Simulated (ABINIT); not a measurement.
# Quasiparticle gap of PbS (R3m) in ABINIT, part 3 of 3

Aim: the G0W0 gap of PbS (R3m) on LDA, step by step.

ABINIT 10.8.3; LDA and many-body steps on it, plane waves. Known limits of the many-body steps: not at the basis limit; model gap, bands may invert with spin-orbit coupling; mesh may overstate the screening; no spin-orbit coupling; coarse k mesh.

So far. Step 4 (Empty states on the mesh, 4×4×4 mesh, 86 bands): On this mesh the gap is 0.328 eV. Step 5 (Screening, 4×4×4 mesh, 78 bands, screening to 130.6 eV): Local fields lower ε∞ by 8 %. On a Γ-centred mesh this coarse the value itself is usually too large, while a short band sum pulls it down.

## 6. Self-energy, 4×4×4 mesh, 78 bands, screening to 130.6 eV

The self-energy is evaluated for the states that the input lists, and the levels follow from it, in one-shot runs by the linearised quasiparticle equation.

This step: G0W0 on LDA, plane waves, norm-conserving pseudopotentials.

Contents of run.abi:

```
acell 3*1.0 Angstrom
rprim 
  2.112661705785 1.219745804520 3.451916251808
  -2.112661705785 1.219745804520 3.451916251808
  0.000000000000 -2.439491609106 3.451916251784
ntypat 2
znucl 82 16
natom 2
typat 1 2
xred 
  0.980565780000 0.980565780000 0.980565780000
  0.475035550000 0.475035550000 0.475035550000
pp_dirpath "pseudos"
pseudos "Pb.upf, S.upf"
ecut 32
ngkpt 4 4 4
nshiftk 1
shiftk 0 0 0
kptopt 1
chksymbreak 0
istwfk *1
occopt 1
irdwfk 1
optdriver 4
nband 78
gwcalctyp 0
ecutsigx 32
symsigma 1
nkptgw 2
kptgw 
  0.5000000000 0.0000000000 0.0000000000
  0.0000000000 0.0000000000 0.0000000000
bdgw 
  13 16
  12 17
ecuteps 4.8
irdscr 1
ppmodel 1
indata_prefix "in"
outdata_prefix "out"
tmpdata_prefix "tmp"
```

Run with:

```sh
OMP_NUM_THREADS=1 mpirun -n 4 abinit run.abi > log
```

Numbers of over 12 decimals in the logs are rounded to 6 here.

Output:

```text
.Version 10.8.3 of ABINIT. v10.8.2 released Aug 2026.

 Symmetries : space group R3 m (#160); Bravais hR (rhombohedral)
[... echo of the input left out ...]
== DATASET  1 ==================================================================
-   mpi_nproc: 4, omp_nthreads: 1 (-1 if OMP is not activated)

--- !DatasetInfo
iteration_state: {dtset: 1, }
dimensions: {natom: 2, nkpt: 13, mband: 78, nsppol: 1, nspinor: 1, nspden: 1, mpw: 3138, }
cutoff_energies: {ecut:  32.0, pawecutdg:  -1.0, }
electrons: {nelect:   2.80000000E+01, charge:   0.00000000E+00, occopt:   1.00000000E+00, tsmear:   1.00000000E-02, }

 SIGMA: Calculation of the GW corrections

 Based on a program developped by R.W. Godby, V. Olevano, G. Onida, and L. Reining.
 Incorporated in ABINIT by V. Olevano, G.-M. Rignanese, and M. Torrent.
.Using double precision arithmetic ; gwpc =  8

[... cell and pseudopotentials left out ...]
--------------------------------------------------------------------------------

 ==== K-mesh for the wavefunctions ====
 Number of points in the irreducible wedge :    13
[... list of points left out ...]
 Together with  6 symmetry operations and time-reversal symmetry
 yields    64 points in the full Brillouin Zone.

 ==== Q-mesh for screening function ====
 Number of points in the irreducible wedge :    13
[... list of points left out ...]
 Together with  6 symmetry operations and time-reversal symmetry
 yields    64 points in the full Brillouin Zone.

 vcoul_init : cutoff-mode = AUXILIARY_FUNCTION
 q-points for optical limit:   1
     1)      0.000010    0.000020    0.000030
 setmesh: FFT mesh size selected  =    45x   45x   45
          total number of points  =        91125

 Number of electrons calculated from density =   28.0000; Expected =   28.0000
 average of density, n =  0.077741
 r_s =    1.4535
 omega_plasma =   26.8956 [eV]

 === KS Band Gaps ===
  >>>> For spin  1
   Minimum direct gap =   0.3282 [eV], located at k-point      :   0.5000  0.0000  0.0000
   Fundamental gap    =   0.3282 [eV], Top of valence bands at :   0.5000  0.0000  0.0000
                                       Bottom of conduction at :   0.5000  0.0000  0.0000
 SIGMA fundamental parameters:
 PLASMON POLE MODEL  1
 number of plane-waves for SigmaX                 3119
 number of plane-waves for SigmaC and W            169
 number of plane-waves for wavefunctions          3119
 number of bands                                    78
 number of independent spin polarizations            1
 number of spinorial components                      1
 number of k-points in IBZ                          13
 number of q-points in IBZ                          13
 number of symmetry operations                       6
 number of k-points in BZ                           64
 number of q-points in BZ                           64
 number of frequencies for dSigma/dE                 9
 frequency step for dSigma/dE [eV]                0.25
 number of omega for Sigma on real axis              0
 max omega for Sigma on real axis  [eV]           0.00
 zcut for avoiding poles [eV]                     0.10

 EPSILON^-1 parameters (SCR file):
 dimension of the eps^-1 matrix on file            169
 dimension of the eps^-1 matrix used               169
 number of plane-waves for wavefunctions          3119
 number of bands                                    78
 number of q-points in IBZ                          13
 number of frequencies                               2
 number of real frequencies                          1
 number of imag frequencies                          1

 matrix elements of self-energy operator (all in [eV])

 Perturbative Calculation

--- !SelfEnergy_ee
iteration_state: {dtset: 1, }
kpoint     : [   0.500,    0.000,    0.000, ]
spin       : 1
KS_gap     :    0.328
QP_gap     :    0.695
Delta_QP_KS:    0.367
data: !SigmaeeData |
     Band     E0 <VxcDFT>   SigX SigC(E0)      Z dSigC/dE  Sig(E)    E-E0       E
       13   4.829 -12.887 -15.724   2.341   0.765  -0.306 -13.267  -0.380   4.449
       14   6.439 -13.791 -15.041   1.157   0.781  -0.280 -13.863  -0.072   6.366
       15   6.767 -10.406  -6.767  -3.272   0.804  -0.244 -10.111   0.295   7.062
       16   8.376 -11.315  -7.216  -3.458   0.805  -0.243 -10.799   0.516   8.893

--- !SelfEnergy_ee
iteration_state: {dtset: 1, }
kpoint     : [   0.000,    0.000,    0.000, ]
spin       : 1
KS_gap     :    7.008
QP_gap     :    8.014
Delta_QP_KS:    1.007
data: !SigmaeeData |
     Band     E0 <VxcDFT>   SigX SigC(E0)      Z dSigC/dE  Sig(E)    E-E0       E
       12   4.444 -12.574 -15.513   2.491   0.763  -0.310 -12.915  -0.341   4.102
       13   4.444 -12.574 -15.513   2.491   0.763  -0.310 -12.915  -0.341   4.102
       14   4.447 -12.567 -15.502   2.488   0.763  -0.310 -12.908  -0.341   4.107
       15  11.455 -12.341  -7.023  -4.469   0.784  -0.275 -11.675   0.666  12.121
       16  11.479 -12.365  -7.031  -4.476   0.784  -0.276 -11.692   0.673  12.152
       17  11.479 -12.365  -7.031  -4.476   0.784  -0.276 -11.692   0.673  12.152

== END DATASET(S) ==============================================================
================================================================================

 -outvars: echo values of variables after computation  --------
           etotal      0.0000000000E+00
            nband          78
             nkpt          13
          spgroup         160
 [... the other variables as echoed above ...]

 Calculation completed.
```

It took 8.8 s on 4 MPI ranks of Arm Neoverse V1, shared host; peak memory 0.83 GiB; 35 s of CPU time.

This step gave:

```yaml
g0w0_gap_on_the_points_computed: 0.6960 eV
starting_gap_on_the_mesh: 0.3282 eV
k_of_the_valence_top: 0.5, 0, 0
k_of_the_conduction_bottom: 0.5, 0, 0
z_at_the_valence_top: 0.781
z_at_the_conduction_bottom: 0.804
least_direct_g0w0_gap_on_the_computed_points: 0.6960 eV
```

The gap on the mesh goes from 0.33 eV to 0.70 eV, a correction of +0.37 eV.

Limits: finite bands, cutoff and mesh; model gap, bands may invert with spin-orbit coupling; no spin-orbit coupling; coarse k mesh. v1 is the top filled band, c1 the lowest empty one. The levels before and after the correction (eV, zero at the valence-band top of each column):

```csv
,conduction bottom,valence top
Kohn-Sham,0.33,0.00
G0W0,0.70,0.00
```

|  | level | energy (eV) |
| --- | --- | --- |
| Kohn-Sham | (0.5 0 0) v2 | -1.609 |
| Kohn-Sham | (0.5 0 0) v1 | 0.000 |
| Kohn-Sham | (0.5 0 0) c1 | 0.328 |
| Kohn-Sham | (0.5 0 0) c2 | 1.938 |
| G0W0 | (0.5 0 0) v2 | -1.917 |
| G0W0 | (0.5 0 0) v1 | 0.000 |
| G0W0 | (0.5 0 0) c1 | 0.696 |
| G0W0 | (0.5 0 0) c2 | 2.527 |

## 7. Where the time went

Times are wall times on 4 MPI ranks of Arm Neoverse V1, shared host, good to a factor of about two.

| step | time | share | memory (GiB) |
| --- | --- | --- | --- |
| ground state | 23 s | 12 % | 0.33 |
| bands along the symmetry lines | 24 s | 12 % | 0.31 |
| empty states on the mesh | 98 s | 50 % | 2.3 |
| screening | 41 s | 21 % | 0.84 |
| self-energy | 8.8 s | 4 % | 0.83 |

## 8. Outcome

- LDA gap: 0.33 eV, direct
- G0W0 gap on the mesh: 0.70 eV
- GW settings: 4×4×4 mesh, 78 bands, screening to 130.6 eV, Godby-Needs plasmon pole
- known limits: not at the basis limit; model gap, bands may invert with spin-orbit coupling; mesh may overstate the screening; no spin-orbit coupling; coarse k mesh

**Reading.** G0W0 moves the gap on the mesh from 0.33 eV to 0.70 eV (+0.37 eV), with Z of 0.78 and 0.80 at the edges. Local fields lower the RPA ε∞ on this mesh from 77.59 to 71.22; a Γ-centred mesh this coarse tends to raise both, most where the direct gap is narrow, while a short band sum lowers them. Only 2 of the mesh's irreducible points were corrected, so a valley elsewhere could overtake. The dearest step here is «empty states on the mesh». Bands and cutoff are finite, so the gap is not at the basis limit. The miss can reach some tenths of an eV and take either sign; the mesh is an error of its own. In the G0W0 run levels were corrected at 2 k points alone, so a gap called «on the mesh» is the least over those, and an edge elsewhere would be missed. The 4×4×4 mesh is coarse for this cell, which bears on the long-range parts of exchange and screening. Where an edge is built on 6p states of lead, bismuth or thallium, scalar-relativistic gaps usually stand too wide, by a few tenths to over one eV. With atoms this heavy and so narrow a gap, spin-orbit coupling can invert the bands. These scalar-relativistic gaps are then model values, not to be set against experiment, and a spin-orbit change taken from DFT can't simply be added. The RPA ε∞ on this mesh reaches over 25; with a narrow direct gap a coarse mesh can overstate it, and the correction is then too small.

[Paths, hosts, dates, memory and timing lines, banners, echoed tables and standing remarks are left out of the program output.]

[Logs are printed without paths, hosts, clocks, repeated set-up lines and the standing remarks that a program may print on its own settings, such as how far it seeks lower states.]

[Runs of the session that timed out or met a known fault of the program may be left out.]

[Hosts, paths, dates, database ids (printed as entryN), source tags and the programs' standing remarks are cut or masked in the printed files.]

[G0W0 gaps are taken among the corrected bands and points alone; a level outside them can change the order at an edge.]

[Where the unnamed code stands beside ABINIT at settings called matched, ABINIT's density can come from a denser mesh and the files from another edition; pairs whose starting gaps differed by over 0.03 eV were left out, so agreement reads better than it is.]
